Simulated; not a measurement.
# What other settings do to the phonons of BN (F-43m), part 2 of 2

Which inputs matter for the phonons of BN (F-43m), and which break the run?

DFT PBE+D3(BJ), scalar-relativistic, plane waves, PAW.

So far, highest frequency on the path or at a solved wavevector (cm⁻¹): step 2 (response at finite wavevector) 1280.

### Step 3. Test: a typed displacement of 0.01 Å

The change under test: a typed displacement of 0.01 Å. A short step drowns in force noise and a long one picks up anharmonic terms. Against the base run the input also has finite displacements, to which this key belongs, in place of linear response, in a 2×2×2 supercell and no Raman tensors.

input.yaml reads:

```yaml
crystal:
  lattice:
    - [0.0, 1.8032643345, 1.8032643345]
    - [1.8032643345, 0.0, 1.8032643345]
    - [1.8032643345, 1.8032643345, 0.0]
  atoms:
    - { symbol: B, position: [0.0, 0.0, 0.0] }
    - { symbol: "N", position: [0.75, 0.75, 0.75] }
kpoints:
  mp_grid: { grid: [12, 12, 12] }
hamiltonian:
  xc: pbe
  dispersion: d3bj
scf:
  occupations: { method: fixed }
output:
  eigenvalues: true
phonons:
  method: fd
  dielectric: true
  rigid_motions: translations
  supercell: [2, 2, 2]
  temperatures: { t_max: 1000, t_step: 50 }
  qpath:
    path:
      - [[0.0, 0.0, 0.0], [-0.5, -0.5, 0.0], [-0.375, -0.375, 0.25]]
      - [[-0.375, 0.0, 0.375], [0.0, 0.0, 0.0], [0.0, 0.0, 0.5], [-0.5, -0.25, 0.25], [-0.5, -0.5, 0.0]]
    npoints: 10
  amplitude: 0.01
```

The run is started by

```sh
> dft run input.yaml --threads 4 --pin off --max-ram 7168MiB --backend cpu --events-out ev --progress --plain --runs-dir out
```

Numbers of over 12 decimals in the logs are rounded to 6 here.

What it wrote:

```text
[...]
Crystal: 16 atoms, lattice volume = 93.821 Å³
Basis set: ecut = 420 eV, 1837 PW (Γ), exchange–correlation on 72×72×72 points (8 copies of the dense FFT grid, shifted against one another)
Bands: 48, of which v1, the nominal top of the filled ones, is band 32 counted from 1 (31 counted from 0)
Symmetry: 192 space group operations
k-points: 16 of 216 (time reversal used)
[...]
SCF iter   1: F=—  HF=-4341.553174 eV  |F-HF|=—  |Δ(HF+E_count)|=         —  Δρ=8.33e-7  dr2=2.72e-10  ethr=1.56e-11  ⟨swp⟩=3.0  Hψ=1912  notcnv=0
[...]
SCF iter   2: F=-4341.553174 eV  HF=-4341.553174 eV  |F-HF|=1.64e-11  |Δ(HF+E_count)|=  5.09e-11  Δρ=4.09e-7  dr2=6.45e-11  ethr=1.00e-12  ⟨swp⟩=3.0  Hψ=1819  notcnv=0
SCF 1 converged in 2 iterations: F = -4341.553174 eV  dr2 = 6.45e-11
[...]
Crystal: 2 atoms, lattice volume = 11.728 Å³
Basis set: ecut = 420 eV, 259 PW (Γ), exchange–correlation on 36×36×36 points (8 copies of the dense FFT grid, shifted against one another)
Bands: 8, of which v1, the nominal top of the filled ones, is band 4 counted from 1 (3 counted from 0)
Symmetry: 24 space group operations
k-points: 280 of 1728 (irreducible under 4 space group operations, time reversal used)
[...]
iter 1 solved again at ethr=5.22e-9 eV; its pass at ethr=3.10e-3 eV (dr2=4.17e-7 eV) is discarded
[...]
SCF iter   2: F=-542.694147 eV  HF=-542.694147 eV  |F-HF|=2.27e-13  |Δ(HF+E_count)|=  8.42e-11  Δρ=1.83e-7  dr2=1.37e-12  ethr=1.00e-12  ⟨swp⟩=5.7  Hψ=10145  notcnv=0
SCF 2 converged in 2 iterations: F = -542.694147 eV  dr2 = 1.37e-12
[...]
NSCF: frozen V_eff on 1 k-points
[...]
Symmetry: 4 space group operations
k-points: 46 of 216 (time reversal used)
[...]
SCF iter   7: F=-4341.551520 eV  HF=-4341.551520 eV  |F-HF|=1.82e-11  |Δ(HF+E_count)|=  7.82e-11  Δρ=2.47e-7  dr2=4.19e-11  ethr=1.00e-12  ⟨swp⟩=4.8  Hψ=6917  notcnv=0
SCF 3 converged in 7 iterations: F = -4341.551520 eV  dr2 = 4.19e-11
[...]
SCF iter   7: F=-4341.551365 eV  HF=-4341.551365 eV  |F-HF|=1.55e-11  |Δ(HF+E_count)|=  2.06e-10  Δρ=1.95e-7  dr2=2.63e-11  ethr=1.00e-12  ⟨swp⟩=4.0  Hψ=6746  notcnv=0
SCF 4 converged in 7 iterations: F = -4341.551365 eV  dr2 = 2.63e-11
[...]
SCF converged after 2 iterations
Free energy (F): -4341.553174 eV
[...]
Internal energy: -4341.553174 eV  (E = F + TS)
E sigma→0 (E₀):  -4341.553174 eV
Fermi energy:    11.293130 eV
[...]
--- Band table (eV; the first three rows and the last of 16) ---
  k-point 0: bands = [... 28 lower, 9.3390, 11.2931, 11.2931, 11.2931, 15.7725, 15.7725, 15.7725, 20.1578, ... 12 higher]
  k-point 1: bands = [... 28 lower, 9.4370, 10.3786, 11.1125, 11.1125, 16.3374, 16.3374, 16.3374, 20.3731, ... 12 higher]
  k-point 2: bands = [... 28 lower, 9.7213, 9.7213, 10.6693, 10.6693, 17.5542, 17.5542, 17.5542, 20.1973, ... 12 higher]
  k-point 15: bands = [... 28 lower, 8.9422, 8.9422, 9.4321, 9.4321, 18.9652, 18.9652, 20.6339, 20.6339, ... 12 higher]
--- Phonons: 2 displaced members + reference (amplitude 0.01 Å, Σ member SCF iterations 14) ---
  symmetry images taken by strict's conditions (phonons.symmetry_images: auto; settled by no image being taken that strict refuses)
  ASR residual: 2.765e-4 → 0.000e0 eV/Å²; symmetrization residual: 5.399e-5 eV/Å²
[...]
largest component of a force at the reference: 2.6e-16 eV/Å
  ASR residual per site (eV/Å²): 2.77e-4 1.63e-4
  Γ frequencies (cm⁻¹): 0.00 0.00 0.00 1045.86 1045.86 1045.86
  Unit cell's response to a homogeneous field, on a k mesh of 12×12×12: 1 representative field direction (Σ response iterations 6)
  ε∞ (high-frequency dielectric tensor):
        4.598847     0.000000     0.000000
       -0.000000     4.598847     0.000000
        0.000000     0.000000     4.598847
  ε⁰ (static dielectric tensor: ions relaxed, cell fixed):
        6.885642     0.000000     0.000000
       -0.000000     6.885642     0.000000
        0.000000     0.000000     6.885642
  ε⁰ − ε∞ (ionic part):
        2.286794     0.000000     0.000000
        0.000000     2.286794     0.000000
        0.000000     0.000000     2.286794
[...]
Born effective charges Z* (e; rows j = field, columns β = displacement):
    site 0:
         1.90718   -0.00000    0.00000
         0.00000    1.90718    0.00000
         0.00000    0.00000    1.90718
    site 1:
        -1.90718    0.00000   -0.00000
        -0.00000   -1.90718   -0.00000
        -0.00000   -0.00000   -1.90718
  Z* charge neutrality: 7.170e-6 e pre-enforcement
[...]
optical modes at Γ without the LO–TO term, one row a degenerate level:
      ω (cm⁻¹)  modes    IR ((D/Å)²/amu)
       1045.86      3            41.2613
  optical modes at Γ + LO–TO along q̂ = [1.0000, 0.0000, 0.0000]:
      ω (cm⁻¹)  modes    IR ((D/Å)²/amu)
       1045.86      2            27.5075
       1279.74      1            13.7538
  optical modes at Γ + LO–TO along q̂ = [0.0000, 1.0000, 0.0000]:
      ω (cm⁻¹)  modes    IR ((D/Å)²/amu)
       1045.86      2            27.5075
       1279.74      1            13.7538
  optical modes at Γ + LO–TO along q̂ = [0.0000, 0.0000, 1.0000]:
      ω (cm⁻¹)  modes    IR ((D/Å)²/amu)
       1045.86      2            27.5075
       1279.74      1            13.7538
[...]
```

The job ended after 16 s (4 threads of Intel Xeon 6975P-C (Granite Rapids), shared host; peak memory 0.58 GiB).

This step gave:

* atoms in the supercell: 16
* sum-rule residual before enforcement: 2.77e-4 eV/Å²
* miss of the charge sum rule: 7.17e-6 e
* mean frequency: 848.4 cm⁻¹
* mean static dielectric constant: 6.886

Without the LO-TO term. Patterns of degenerate modes are one choice out of their space. Modes at Γ, with each element's share of the kinetic energy:

```
mode  frequency (cm⁻¹)  symmetry  B %  N %
   1               0.0  acoustic   44   56
   2               0.0  acoustic   44   56
   3               0.0  acoustic   44   56
   4            1045.9        T2   56   44
   5            1045.9        T2   56   44
   6            1045.9        T2   56   44
```

Displacements in mode 6 (1045.9 cm⁻¹), the largest set to 1:
```
B1   1.00  0.00  0.00
N2  -0.77  0.00  0.00
```

With finite displacements and a typed displacement of 0.01 Å in place of linear response, the modes at Γ move by up to 0.1 cm⁻¹.

### Step 4. Test: spin polarisation on

The change under test: spin polarisation on. A non-magnetic cell should fall back to the same result. Against the base run the input also has no Raman tensors, no q mesh and Gaussian smearing of 0.05 eV.

input.yaml reads:

```yaml
crystal:
  lattice:
    - [0.0, 1.8032643345, 1.8032643345]
    - [1.8032643345, 0.0, 1.8032643345]
    - [1.8032643345, 1.8032643345, 0.0]
  atoms:
    - { symbol: B, position: [0.0, 0.0, 0.0], spin: 1.0 }
    - { symbol: "N", position: [0.75, 0.75, 0.75] }
kpoints:
  mp_grid: { grid: [12, 12, 12] }
hamiltonian:
  xc: pbe
  dispersion: d3bj
scf:
  occupations: { method: gaussian, width: 0.05 }
output:
  eigenvalues: true
  populations: true
magnetization:
  spin_polarized: true
phonons:
  method: dfpt
  dielectric: true
  rigid_motions: translations
```

What it wrote:

```text
[...]
Crystal: 2 atoms, lattice volume = 11.728 Å³
Basis set: ecut = 420 eV, 259 PW (Γ), exchange–correlation on 36×36×36 points (8 copies of the dense FFT grid, shifted against one another)
Bands: 9, of which v1, the nominal top of the filled ones, is band 4 counted from 1 (3 counted from 0)
Symmetry: 24 space group operations
[...]
k-points: 72 of 1728 (time reversal used)
[...]
Starting moments: Σ|m| = 1 μB on 1 of 2 sites
[...]
SCF 1 converged in 13 iterations: F = -542.694147 eV  dr2 = 8.82e-12
[...]
Bands: 8, of which v1, the nominal top of the filled ones, is band 4 counted from 1 (3 counted from 0)
k-points: 280 of 1728 (irreducible under 4 space group operations, time reversal used)
[...]
Stability of the state it starts from, as read at its close in the collinear treatment: not read negative (Ritz values of 1 − χ₀K, real part plus size of imaginary part, from 0.66 to 0.66, by its mixing steps under the symmetry group of the SCF that read it); its run was given moments
[...]
SCF iter   1: F=—  HF=-542.694147 eV  |F-HF|=—  |Δ(HF+E_count)|=         —  Δρ=2.52e-7 (↑2.52e-7 ↓2.52e-7)  dr2=9.83e-12  dr2_m=0.00e0  M=0.000 μB ∫|m|=0.000 μB  β_m=0.30  ethr=6.78e-9  ⟨swp⟩=3.0  Hψ=21627  notcnv=0
eigensolver tolerance schedule: the retry pair's looser diagonalisation over-reported the residual by 55213.61 of it (diagonalisation noise at 0.14 of the residual, at the tolerance the schedule requests for it); recorded, not acted on — ethr = c·dr2/N_el stays at c = 1.0e-1
[...]
SCF iter   2: F=-542.694147 eV  HF=-542.694147 eV  |F-HF|=1.14e-13  |Δ(HF+E_count)|=  1.78e-10  Δρ=1.36e-7 (↑1.36e-7 ↓1.36e-7)  dr2=2.15e-12  dr2_m=0.00e0  M=0.000 μB ∫|m|=0.000 μB  ethr=1.00e-12  ⟨swp⟩=6.8  Hψ=11924  notcnv=0
SCF 2 converged in 2 iterations: F = -542.694147 eV  dr2 = 2.15e-12
[...]
SCF converged after 2 iterations
Magnetization: 0.0000 μB (4.0000 up, 4.0000 down)
Absolute magnetization: 0.0000 μB (∫|ρ↑−ρ↓|)
[...]
Per-site moments (μB) at R_I (Å): [(0.0, 0.644190), (0.0, 0.644190)]
Free energy (F): -542.694147 eV
[...]
Internal energy: -542.694147 eV  (E = F + TS)
E sigma→0 (E₀):  -542.694147 eV
Fermi energy:    13.532838 eV
[...]
--- Band table (eV; the first three rows and the last of 560) ---
[...]
ASR residual: 1.247e-4 → 0.000e0 eV/Å²; symmetrization residual: 8.682e-7 eV/Å²
[...]
ASR residual per site (eV/Å²): 2.17e-5 1.25e-4
  Γ frequencies (cm⁻¹): 0.00 0.00 0.00 1045.92 1045.92 1045.92
  ε∞ (high-frequency dielectric tensor):
        4.598846     0.000000     0.000000
       -0.000000     4.598846    -0.000000
        0.000000     0.000000     4.598846
  ε⁰ (static dielectric tensor: ions relaxed, cell fixed):
        6.885360     0.000000    -0.000000
       -0.000000     6.885360     0.000000
        0.000000     0.000000     6.885360
  ε⁰ − ε∞ (ionic part):
        2.286514    -0.000000    -0.000000
       -0.000000     2.286514     0.000000
       -0.000000     0.000000     2.286514
[...]
Born effective charges Z* (e; rows j = field, columns β = displacement):
    site 0:
         1.90718   -0.00000    0.00000
         0.00000    1.90718    0.00000
        -0.00000   -0.00000    1.90718
    site 1:
        -1.90718    0.00000   -0.00000
        -0.00000   -1.90718   -0.00000
         0.00000    0.00000   -1.90718
  Z* charge neutrality: 2.993e-5 e pre-enforcement
  k-mesh period / interband length: 30.6 Å / 1.29 Å = 23.66 at k = (0.0000, 0.0000, 0.0000) (spin ↑), direct gap 8.865 eV — 14 or more, which is no proof of convergence
  optical modes at Γ without the LO–TO term, one row a degenerate level:
      ω (cm⁻¹)  modes    IR ((D/Å)²/amu)
       1045.92      3            41.2614
  optical modes at Γ + LO–TO along q̂ = [1.0000, 0.0000, 0.0000]:
      ω (cm⁻¹)  modes    IR ((D/Å)²/amu)
       1045.92      2            27.5076
       1279.79      1            13.7538
  optical modes at Γ + LO–TO along q̂ = [0.0000, 1.0000, 0.0000]:
      ω (cm⁻¹)  modes    IR ((D/Å)²/amu)
       1045.92      2            27.5076
       1279.79      1            13.7538
  optical modes at Γ + LO–TO along q̂ = [0.0000, 0.0000, 1.0000]:
      ω (cm⁻¹)  modes    IR ((D/Å)²/amu)
       1045.92      2            27.5076
       1279.79      1            13.7538
--- Löwdin populations: 2 sites ---
  site symbol       q [e]    m [muB]
     0      B      2.6909     0.0000
     1      N      5.2807     0.0000
  spilling = 0.003539 (of n_electrons = 8.000000)
```

It took 12 s on 4 threads; peak memory 0.45 GiB.

Numbers from this step:

* gap by spin: 4.479, 4.479 eV
* sum-rule residual before enforcement: 1.25e-4 eV/Å²
* miss of the charge sum rule: 2.99e-5 e
* mean static dielectric constant: 6.885

Without the LO-TO term. Patterns of degenerate modes are one choice out of their space. The modes at Γ (shares of kinetic energy by element, %):

(Unchanged from step 3.)

With spin polarisation on the modes at Γ move by less than 0.1 cm⁻¹.

### Step 5. Test: cold smearing 0.2 eV

The change under test: cold smearing 0.2 eV. Smearing changes how the states near the Fermi level or the gap screen a displacement. Against the base run the input also has a 2×2×2 q mesh and no Raman tensors.

input.yaml reads:

```yaml
crystal:
  lattice:
    - [0.0, 1.8032643345, 1.8032643345]
    - [1.8032643345, 0.0, 1.8032643345]
    - [1.8032643345, 1.8032643345, 0.0]
  atoms:
    - { symbol: B, position: [0.0, 0.0, 0.0] }
    - { symbol: "N", position: [0.75, 0.75, 0.75] }
kpoints:
  mp_grid: { grid: [12, 12, 12] }
hamiltonian:
  xc: pbe
  dispersion: d3bj
scf:
  occupations: { method: cold, width: 0.2 }
output:
  eigenvalues: true
phonons:
  method: dfpt
  dielectric: true
  rigid_motions: translations
  qmesh: [2, 2, 2]
  temperatures: { t_max: 1000, t_step: 50 }
  qpath:
    path:
      - [[0.0, 0.0, 0.0], [-0.5, -0.5, 0.0], [-0.375, -0.375, 0.25]]
      - [[-0.375, 0.0, 0.375], [0.0, 0.0, 0.0], [0.0, 0.0, 0.5], [-0.5, -0.25, 0.25], [-0.5, -0.5, 0.0]]
    npoints: 10
```

What it wrote:

```text
[...]
Crystal: 2 atoms, lattice volume = 11.728 Å³
Basis set: ecut = 420 eV, 259 PW (Γ), exchange–correlation on 36×36×36 points (8 copies of the dense FFT grid, shifted against one another)
Bands: 8, of which v1, the nominal top of the filled ones, is band 4 counted from 1 (3 counted from 0)
Symmetry: 24 space group operations
k-points: 280 of 1728 (irreducible under 4 space group operations, time reversal used)
[...]
SCF iter   1: F=—  HF=-542.693924 eV  |F-HF|=—  |Δ(HF+E_count)|=         —  Δρ=1.52e-3  dr2=1.23e-4  ethr=1.77e-3  ⟨swp⟩=4.2  Hψ=14185  notcnv=0
[...]
SCF iter   6: F=-542.694147 eV  HF=-542.694147 eV  |F-HF|=1.01e-11  |Δ(HF+E_count)|=   6.06e-9  S|Δr|=    0.00e0  Δρ=9.51e-7  dr2=3.42e-11  ethr=1.25e-12  ⟨swp⟩=4.3  Hψ=10057  notcnv=0
SCF 1 converged in 6 iterations: F = -542.694147 eV  dr2 = 3.42e-11
[...]
SCF converged after 6 iterations
Stability not checked: this state was not tested for a lower state beside it, because cold or Methfessel-Paxton smearing, or corrected tetrahedra, fill the levels in a way that the test cannot read (fill_not_monotonic; see scf.lower_state_search)
Free energy (F): -542.694147 eV
[...]
Internal energy: -542.694147 eV  (E = F + TS)
E sigma→0 (E₀):  -542.694147 eV
Fermi energy:    13.673691 eV
Step filling:    the computed levels leave a gap of 4.4794 eV = 22.4 smearing widths at the electron count; against every level under it full and every level over it empty, smearing changes F+E_penalty+E_count by +8.46e-60 meV and its σ→0 estimate by -4.50e-56 meV
[...]
--- Band table (eV; the first three rows and the last of 280) ---
[...]
ASR residual: 2.322e-4 → 0.000e0 eV/Å²; symmetrization residual: 9.737e-7 eV/Å²
[...]
ASR residual per site (eV/Å²): 3.94e-5 2.32e-4
  Γ frequencies (cm⁻¹): 0.00 0.00 0.00 1045.92 1045.92 1045.92
  ε∞ (high-frequency dielectric tensor):
        4.598848     0.000000     0.000000
       -0.000000     4.598848     0.000000
        0.000000     0.000000     4.598848
  ε⁰ (static dielectric tensor: ions relaxed, cell fixed):
        6.885353     0.000000     0.000000
       -0.000000     6.885353     0.000000
        0.000000     0.000000     6.885353
  ε⁰ − ε∞ (ionic part):
        2.286505     0.000000     0.000000
        0.000000     2.286505     0.000000
        0.000000     0.000000     2.286505
[...]
Born effective charges Z* (e; rows j = field, columns β = displacement):
    site 0:
         1.90717   -0.00000    0.00000
         0.00000    1.90717   -0.00000
         0.00000   -0.00000    1.90717
    site 1:
        -1.90717    0.00000   -0.00000
        -0.00000   -1.90717    0.00000
        -0.00000    0.00000   -1.90717
  Z* charge neutrality: 6.793e-6 e pre-enforcement
[...]
optical modes at Γ without the LO–TO term, one row a degenerate level:
      ω (cm⁻¹)  modes    IR ((D/Å)²/amu)
       1045.92      3            41.2613
  optical modes at Γ + LO–TO along q̂ = [1.0000, 0.0000, 0.0000]:
      ω (cm⁻¹)  modes    IR ((D/Å)²/amu)
       1045.92      2            27.5075
       1279.79      1            13.7538
  optical modes at Γ + LO–TO along q̂ = [0.0000, 1.0000, 0.0000]:
      ω (cm⁻¹)  modes    IR ((D/Å)²/amu)
       1045.92      2            27.5075
       1279.79      1            13.7538
  optical modes at Γ + LO–TO along q̂ = [0.0000, 0.0000, 1.0000]:
      ω (cm⁻¹)  modes    IR ((D/Å)²/amu)
       1045.92      2            27.5075
       1279.79      1            13.7538
--- Phonons (arbitrary-q DFPT): 3 irreducible q on the 2×2×2 mesh ---
[...]
interpolated dispersion: 63 rows × 6 modes
[...]
```

Run time: 16 s. Hardware: 4 threads; peak memory 0.45 GiB.

Numbers from this step:

```
sum-rule residual before enforcement                  : 2.32e-4 eV/Å²
miss of the charge sum rule                           : 6.79e-6 e
mean frequency                                        : 848.5 cm⁻¹
lowest mode on the q mesh (acoustic modes at Γ apart) : 484.3 cm⁻¹
```

Frequencies (cm⁻¹) solved at each irreducible wavevector; negative means imaginary. Frequencies by wavevector, by row:

```
q in reciprocal lattice units  star  mode 1  mode 2  mode 3  mode 4  mode 5  mode 6
                        0 0 0     1       0       0       0    1046    1046    1046
                     0 0 -0.5     4   484.3   484.3   974.4   986.9   986.9    1134
                  0 -0.5 -0.5     3   697.8   697.8   908.4   908.4    1012    1153
```

Without the LO-TO term. Patterns of degenerate modes are one choice out of their space. The modes at Γ (shares of kinetic energy by element, %):

(Unchanged from step 3.)

With cold smearing 0.2 eV the modes at Γ move by less than 0.1 cm⁻¹. The gap is many times the width, so the smearing changes the occupations by next to nothing.

### Step 6. Test: a path without a q mesh

The change under test: a path without a q mesh. Against the base run the input also has no Raman tensors and a cap on SCF iterations.

input.yaml, the sections that differ from step 5:

```yaml
scf:
  occupations: { method: fixed }
  max_iter: 80
phonons:
  method: dfpt
  dielectric: true
  rigid_motions: translations
  qpath: { path: [[0, 0, 0], [0.5, 0, 0]], npoints: 10 }
# crystal, kpoints, hamiltonian, output: as in step 5
```

What it wrote:

```text
Error: invalid value for `phonons.qpath`: set with method: dfpt but no qmesh — the dispersion is interpolated from the force constants that qmesh's solves give; without qmesh the run has at most the zone centre's force constants, and it interpolates nothing from them; set qmesh ([4, 4, 4], say), the mesh of wave vectors that is solved, alongside qpath
```

Wall time 0.03 s (4 threads); peak memory 0.22 GiB.

The program refused the input before any cycle.

The program's message: “Error: invalid value for `phonons.qpath`: set with method: dfpt but no qmesh — the dispersion is interpolated from the force constants that qmesh's solves give; without qmesh the run has at most the z …”

The fault put into the input: a path without a q mesh.

### Step 7. Summary of results

```json
{
  "highest optical mode at the zone centre (no LO-TO term), base": "1046 cm⁻¹",
  "lowest optical zone-centre mode, base": "1046 cm⁻¹",
  "highest optical mode at the zone centre (no LO-TO term), a typed displacement of 0.01 Å": "1046 cm⁻¹",
  "lowest optical zone-centre mode, a typed displacement of 0.01 Å": "1046 cm⁻¹",
  "highest optical mode at the zone centre (no LO-TO term), spin polarisation on": "1046 cm⁻¹",
  "lowest optical zone-centre mode, spin polarisation on": "1046 cm⁻¹",
  "highest optical mode at the zone centre (no LO-TO term), cold smearing 0.2 eV": "1046 cm⁻¹",
  "lowest optical zone-centre mode, cold smearing 0.2 eV": "1046 cm⁻¹"
}
```

In words: With finite displacements and a typed displacement of 0.01 Å in place of linear response, the modes at Γ move by up to 0.1 cm⁻¹. With spin polarisation on the modes at Γ move by less than 0.1 cm⁻¹. With cold smearing 0.2 eV the modes at Γ move by less than 0.1 cm⁻¹. The gap is many times the width, so the smearing changes the occupations by next to nothing. With a path without a q mesh the run was refused at the start: a path without a q mesh. The program warns that the interpolation holds no quadrupole term, so branches close to Γ can be off in this crystal. In the phonons the program treats the change of the C6 weights of the dispersion term with coordination only in part. These are harmonic frequencies at zero temperature: anharmonic shifts, linewidths and thermal expansion are left out.

[Logs are printed without paths, hosts, clocks, repeated set-up lines and the standing remarks that a program may print on its own settings, such as how far it seeks lower states.]

[Hosts, paths, dates, database ids (printed as entryN), source tags and the programs' standing remarks are cut or masked in the printed files.]
